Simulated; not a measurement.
# Zn_Si (−1) in a 126-atom cell of Si3N4 (P6_3/m), part 2 of 2

Aim: the structure, spin and electronic states of Zn_Si in Si3N4 (P6_3/m) with charge −1. The model is a cell of 126 host atoms with 1 Si taken out and 1 Zn put in.

Plane-wave PAW DFT, PBEsol; relaxation and single points of a defect supercell at fixed charge in a uniform background.

So far: The structure; Relaxation, PBEsol.

### 3. Levels and charges at this geometry

Level of this step: plane-wave PAW DFT, PBEsol; single point of a charged defect supercell on the structure relaxed with PBEsol; PAW set soft_1.

Defect states can disperse in a cell of this size, so the energy is taken again at a 2×2×2 shifted mesh, on the relaxed structure. This run also reports how far each state near the gap is spread, and the spin density at the nuclei.

The sampling is now a 2×2×2 shifted mesh.

qm1_M1.point/input.yaml reads:

```yaml
crystal:
  checkpoint: "../qm1_M1.relax.run"
  host: checkpoint
total_charge: -1
basis:
  ecutwfc: 420
  xc_grid: 2
hamiltonian:
  xc: pbesol
  pseudopotentials: { kind: paw, paw: { folder: soft_1 }, xc_functional: pbe }
kpoints:
  mp_grid: { grid: [2, 2, 2], shift: [0.5, 0.5, 0.5] }
magnetization:
  spin_polarized: true
  initial_magnetization: 1
  spin_locking: { lock_magnetization: hard }
scf:
  occupations: { method: fermi_dirac, width: 0.01 }
  max_iter: 100
output:
  forces: true
  eigenvalues: true
  charged_corrections:
    epsilon: [4.29, 4.29, 4.37]
    static_epsilon: [8.29, 8.29, 8.25]
    defect_position: [0.352834, 0.473222, 0.583333]
  eigenstates: { localisation: true }
  populations: true
  efg: {}
checkpoint:
  read: "../qm1_M1.relax.run"
  write: "../qm1_M1.point.run"
  compress: false
  write_wavefunctions: false
  write_every: 100000
```

Run with:

```
$ dft run input.yaml --threads 4 --pin off --max-ram 15073MiB --backend cpu --events-out ev --progress --plain --runs-dir out
```

Numbers of over 12 decimals in the logs are rounded to 6 here.

What it wrote:

```text
[...]
crystal.checkpoint: the structure is that of <dir>, a `relax` run, at its step 8: its result, under pbesol at a charge of -1 e; 126 atoms read, 0 with a starting moment; crystal.structure_sha256 for this input is
[...]
Crystal: 126 atoms, lattice volume = 1318.628 Å³
Basis set: ecut = 420 eV, 25805 PW (Γ), exchange–correlation on 180×180×120 points (8 copies of the dense FFT grid, shifted against one another)
Bands: 419, of which v1, the nominal top of the filled ones, is band 293 counted from 1 (292 counted from 0)
Symmetry: 1 space group operations
[...]
k-points: 4 of 8 (time reversal used)
[...]
Stability of the state it starts from, as read at its close in the collinear treatment: not read negative (Ritz values of 1 − χ₀K, real part plus size of imaginary part, from 1.1 to 1.3, by its mixing steps under no symmetry); [...]
Starting moments: Σ|m| = 1 μB on 126 of 126 sites; this step starts from the density that it was given
[...]
iter 1 solved again at ethr=8.78e-6 eV; its pass at ethr=3.10e-3 eV (dr2=5.13e-2 eV) is discarded
[...]
SCF iter  12: F=-63609.400271 eV  HF=-63609.400271 eV  |F-HF|=5.68e-10  |Δ(HF+E_count)|=  1.75e-10  Δρ=2.35e-7 (↑6.57e-8 ↓2.35e-7)  dr2=1.40e-9  dr2_m=1.80e-10  M=1.000 μB ∫|m|=1.072 μB  ethr=1.01e-12  ⟨swp⟩=2.0  Hψ=5176  notcnv=0
SCF 1 converged in 12 iterations: F = -63609.400271 eV  dr2 = 1.40e-9
[...]
SCF converged after 12 iterations
[...]
Magnetization: 1.0000 μB (293.0000 up, 292.0000 down)
Absolute magnetization: 1.0739 μB (∫|ρ↑−ρ↓|, with the PAW one-centre terms)
[...]
Per-site moments (μB) at R_I (Å): [(-1.3529967363219912e-5, 0.711884), (0.000177122, 0.686255), (-2.6527368183049843e-6, 0.711728), [... 123 left out ...]
Free energy (F): -63609.400271 eV
[...]
Internal energy: -63609.395473 eV  (E = F + TS)
E sigma→0 (E₀):  -63609.397872 eV
Entropy (-TS):   -0.004798 eV (-0.038 meV/atom)
Fermi energy:    8.220709 (↑ 10.382809, ↓ 8.220693) eV
[...]
--- Forces (eV/Å), atoms counted from 1 ---
  atom   1  Si     0.00514277    -0.00196657    -0.00163210
  atom   2  Si     0.04153383    -0.01648239     0.00247474
  [... 41 atoms left out ...]
  atom  44  Zn     0.00072715    -0.00385183     0.00060084
  [... 7 atoms left out ...]
  atom  52  Si     0.00316070     0.07631890     0.00107087
  [... 3 atoms left out ...]
  atom  56  Si    -0.06362109    -0.04011719    -0.00890139
  [... 5 atoms left out ...]
  atom  62  N      0.03038544    -0.02313555     0.00571445
  [... 4 atoms left out ...]
  atom  67  N     -0.01831329    -0.01548665     0.00918443
  [... 3 atoms left out ...]
  atom  71  N     -0.01168319     0.04180550    -0.00576431
  [... 14 atoms left out ...]
  atom  86  Si     0.02203225    -0.01154200     0.00050558
  [... 4 atoms left out ...]
  atom  91  Si     0.02599766     0.00812512    -0.04140223
  [... 21 atoms left out ...]
  atom 113  N      0.00208343     0.03493150     0.00220145
  [... 13 atoms left out ...]
  max |Σ_I F_I| component: 1.06e-5 eV/Å
--- PAW observables at the nuclei: V_zz in 10²¹ V/m², potentials from the cell's mean, atoms counted from 1 ---
  [... 2 lines on atoms farther from the defect left out ...]
  atom   2  Si V_zz =    -2.598124   η = 0.2910   by run symmetry: allowed
            electrostatic potential = -1360.340962 V   contact ρ = 12820.630353 e/Å³   contact ρ_s (e/Å³): all electrons -0.050691, valence -0.049415
  [... 82 lines on atoms farther from the defect left out ...]
  atom  44  Zn V_zz =    -0.539721   η = 0.8027   by run symmetry: allowed
[...]
atom  52  Si V_zz =    -1.923968   η = 0.5687   by run symmetry: allowed
[...]
atom  56  Si V_zz =    -2.055659   η = 0.5978   by run symmetry: allowed
[...]
atom  62  N  V_zz =    -2.687620   η = 0.3226   by run symmetry: allowed
[...]
atom  67  N  V_zz =    -2.838051   η = 0.6044   by run symmetry: allowed
[...]
atom  71  N  V_zz =    -2.728206   η = 0.4835   by run symmetry: allowed
[...]
atom  86  Si V_zz =    -2.600218   η = 0.2913   by run symmetry: allowed
[...]
atom  91  Si V_zz =    -2.858495   η = 0.4247   by run symmetry: allowed
[...]
atom 113  N  V_zz =    -2.722464   η = 0.4926   by run symmetry: allowed
[...]
F Makov-Payne    = n/a  (the rows are of the electrons' constant alone; dft place-levels tells what screens the charge)
[...]
--- Band table (eV; the first three rows and the last of 8) ---
[...]
[... further k-points left out ...]
--- Löwdin populations: 126 sites ---
  site symbol       q [e]    m [muB]
     0     Si      2.6476    -0.0001
     1     Si      2.6733    -0.0026
  [... 41 atoms left out ...]
    43     Zn     10.4593     0.0219
  [... 7 atoms left out ...]
    51     Si      2.6595    -0.0028
  [... 3 atoms left out ...]
    55     Si      2.6619    -0.0044
  [... 5 atoms left out ...]
    61      N      5.9572     0.3318
  [... 4 atoms left out ...]
    66      N      6.0510     0.0822
  [... 3 atoms left out ...]
    70      N      6.0574     0.0735
  [... 14 atoms left out ...]
    85     Si      2.6733    -0.0026
  [... 4 atoms left out ...]
    90     Si      2.6629    -0.0017
  [... 21 atoms left out ...]
   112      N      6.0576     0.0731
  [... 13 atoms left out ...]
  spilling = 0.014131 (of n_electrons = 585.000000)
```

Elapsed: 10 min, on 4 threads of Arm Neoverse V1, shared host; peak memory 10 GiB.

Under PBEsol at a 2×2×2 shifted mesh the largest force component on this structure is 0.08 eV/Å.

From eigenstates.tsv, first k-point; energies on the run's zero. The participation number counts the atoms that a state is spread over, of 126; bands count from 0.

| spin | band | energy (eV) | occupation | participation | largest share on | share |
| --- | --- | --- | --- | --- | --- | --- |
| down | 286 | 7.681 | 1.00 | 46.8 | N22 | 0.06 |
| down | 287 | 7.736 | 1.00 | 40.8 | N64 | 0.09 |
| down | 288 | 7.818 | 1.00 | 37.7 | N106 | 0.07 |
| down | 289 | 7.905 | 1.00 | 15.2 | N71 | 0.17 |
| down | 290 | 8.059 | 1.00 | 12.0 | N67 | 0.17 |
| down | 291 | 8.167 | 0.99 | 12.4 | N67 | 0.22 |
| down | 292 | 8.239 | 0.13 | 7.5 | N62 | 0.33 |
| down | 293 | 12.627 | 0.00 | 92.4 | Si3 | 0.02 |
| down | 294 | 12.719 | 0.00 | 109.0 | Si53 | 0.02 |
| down | 295 | 12.741 | 0.00 | 91.6 | Si100 | 0.03 |
| down | 296 | 12.897 | 0.00 | 84.4 | Si93 | 0.02 |
| up | 287 | 7.708 | 1.00 | 40.4 | N64 | 0.06 |
| up | 288 | 7.787 | 1.00 | 42.9 | N106 | 0.07 |
| up | 289 | 7.804 | 1.00 | 17.6 | N62 | 0.13 |
| up | 290 | 7.888 | 1.00 | 29.1 | N62 | 0.09 |
| up | 291 | 7.982 | 1.00 | 14.2 | N67 | 0.17 |
| up | 292 | 8.086 | 1.00 | 12.3 | N67 | 0.22 |
| up | 293 | 12.624 | 0.00 | 92.5 | Si3 | 0.02 |
| up | 294 | 12.716 | 0.00 | 109.5 | Si53 | 0.02 |
| up | 295 | 12.739 | 0.00 | 91.5 | Si100 | 0.03 |
| up | 296 | 12.895 | 0.00 | 84.6 | Si93 | 0.02 |
| up | 297 | 12.939 | 0.00 | 84.6 | Si92 | 0.02 |

Valence electrons by atom (Löwdin), nearest atoms first, with the excess over far atoms of the same element, which can also hold differences between inequivalent host sites (the log counts sites from 0):

| atom | distance from the centre (Å) | electrons | excess |
| --- | --- | --- | --- |
| Zn44 | 0.05 | 10.459 | - |
| N67 | 1.89 | 6.051 | 0.143 |
| N62 | 1.90 | 5.957 | 0.049 |
| N113 | 1.92 | 6.058 | 0.149 |
| N71 | 1.92 | 6.057 | 0.149 |
| Si2 | 2.90 | 2.673 | 0.025 |
| Si86 | 2.90 | 2.673 | 0.025 |
| Si56 | 3.04 | 2.662 | 0.014 |

The largest moments in the atoms' spheres: N62 0.21, N20 0.06, N104 0.06, N67 0.05, N71 0.04, N113 0.04 μB.

Isotropic hyperfine couplings from the contact spin densities (Fermi contact term with core polarisation, no dipolar part), the largest:

| atom | isotope | distance from the centre (Å) | contact spin density (e/Å³) | A (MHz) |
| --- | --- | --- | --- | --- |
| Zn44 | 67Zn | 0.05 | -0.352 | -14.6 |
| Si56 | 29Si | 3.04 | -0.0985 | 13.0 |
| Si52 | 29Si | 3.06 | -0.0983 | 12.9 |
| N62 | 14N | 1.90 | 0.141 | 6.8 |
| Si2 | 29Si | 2.90 | -0.0507 | 6.7 |
| Si86 | 29Si | 2.90 | -0.0504 | 6.6 |
| Si47 | 29Si | 3.10 | -0.0279 | 3.7 |
| Si89 | 29Si | 3.10 | -0.0278 | 3.7 |
| Si10 | 29Si | 4.17 | -0.0258 | 3.4 |
| Si94 | 29Si | 4.17 | -0.0253 | 3.3 |

From the caveats of place-levels on the PBEsol run of this state at a 2×2×2 shifted mesh, each cut to its opening words:

- charge −1 (1 μB): it parts from the run at its places by a charge that spreads by about 4.4 Å along one vector (2 Å or more is wide), by its potential at epsilon [4.29, 4.29, [...]

### 4. Results

```yaml
charge: −1
total_moment: 1.00 μB, locked in the input
energy_gained_in_the_first_finished_relaxation_of_this_state_as_set_up: 6.76 eV, from the randomly displaced start
largest_displacement_from_the_ideal_sites: 0.18 Å
neighbours_of_zn44: N 1.90, N 1.90, N 1.92, N 1.92, Si 2.90, Si 2.90 Å
correction_by_place_levels_image_charge_and_alignment_pbesol: 0.20 eV
move_of_zn44_off_its_site: 0.04 Å
states_at_the_filling_edge: filled in part
largest_moment_in_an_atom_s_sphere: 0.21 μB on N62
```

**Reading.** At charge −1 the cell relaxes by 6.76 eV from its start (a figure that depends in part on that start) in its first finished relaxation; after the last one (PBEsol) atoms stand up to 0.18 Å from the ideal sites. place-levels (PBEsol) holds charge −1 at 1 μB, and puts (0/−1) at 0.21 eV and (−1/−2) at 0.76 eV above the valence top, with a gap of 4.19 eV. The energy fell by 6.756 eV from the randomly displaced start; against the sites as typed, N71 ends farthest off, by 0.18 Å, once the mean shift is taken out. Against a neutral run at the same places, place-levels reads the difference in charge as wide (4.37 Å where it is widest against the cell, wide from 1.98 Å); the carrier so read can be that of either run. Under PBEsol at a 2×2×2 shifted mesh, some levels at the filling edge are filled in part, under a smearing of 0.01 eV. Keep in mind: the images are only 8.7 Å apart; PBEsol makes the gap too small and tends to spread out bound carriers.

[Logs are printed without paths, hosts, clocks, repeated set-up lines and the standing remarks that a program may print on its own settings, such as how far it seeks lower states.]

[Hosts, paths, dates, database ids (printed as entryN), source tags and the programs' standing remarks are cut or masked in the printed files.]

[A defect's name tells the site on which it was built; relaxed atoms can leave that site.]

[For some hosts the program warned that the k-mesh of the response run may be too coarse for force constants and the static dielectric constant; such warnings are not shown here.]
